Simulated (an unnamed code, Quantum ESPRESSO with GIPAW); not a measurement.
# Polymorphs of KF and their 19F parameters

All values are calculated: GIPAW with PBE, plane-wave PAW files from pslibrary 1.0.0 recipes, without spin-orbit coupling (Quantum ESPRESSO with GIPAW, a patched development version). Shifts follow from reference lines fitted to measured solids with this functional and these files. 19F: δ = (115.5 − σ) / 1.179, zero at CFCl3, fitted to 7 measured values, from BaF2, CdF2, KF, LiF, MgF2, NaF and ZnF2, with a scatter of 6.5 ppm r.m.s. (CaF2 fall off this line, as semilocal functionals put their cations' empty d or f shells too low, and are left out), on σ without the shape term. Kinds of site that fitted badly were split off after the misses were seen, so the scatter is that of the points kept. Spans are on the shift scale, from tensors without the shape term.

Some cells are computed entries of the Materials Project and may be hypothetical forms.

2 structures of KF from crystal databases, some of which may be hypothetical or stable only far from ambient conditions:

| form | space group | atoms in the primitive cell | its edges (Å) | geometry | F sites |
| --- | --- | --- | --- | --- | --- |
| A | Fm-3m (Carobbiite) | 2 | 3.78, 3.78, 3.78 | atoms relaxed | bound to K6 (1 atom) |
| B | Pm-3m | 2 | 3.26, 3.26, 3.26 | as given | bound to K8 (1 atom) |

One of them gives these 19F lines:

| δ_iso (ppm) | relative area | span (ppm) |
| --- | --- | --- |
| -121.8 | 1 | 0.0 |

Simulated spectrum, 19F MAS at 25 kHz, 16.4 T (657.3 MHz), lines broadened by 2 ppm; rigid lattice, with dipolar and J couplings left out: a single narrow line at -121.8 ppm.

**Question.** Which form is it?

Form A (Fm-3m). The calculated lines of all forms:

| form | δ_iso (ppm) | relative area | span (ppm) |
| --- | --- | --- | --- |
| A | -121.8 | 1 | 0.0 |
| B | -143.9 | 1 | 0.0 |

What tells it apart: from B, the position, 22 ppm apart, the form with more neighbours being the more shielded.

Wall times in the study that this comes from, which may hold more runs than are used here (PBE, KF, 2 atoms), on shared hosts:

| program | run | k-mesh | cutoff | hardware | wall time |
| --- | --- | --- | --- | --- | --- |
| unnamed code | SCF and fields at the nuclei | 5×5×5 | 420 eV | 1 thread of Intel Xeon at 2.80GHz (Skylake/Cascade Lake) | 9.5 s |
| unnamed code | SCF and fields at the nuclei | 6×6×6 | 420 eV | 1 thread of Intel Xeon at 2.80GHz (Skylake/Cascade Lake) | 7.1 s |

Each time is that of one step. Some steps read the files of earlier runs, which need not all be listed here.

[Hosts, paths, dates, database ids (printed as entryN), source tags and the programs' standing remarks are cut or masked in the printed files.]

[This study's Quantum ESPRESSO runs used a patched development version (8.0dev).]
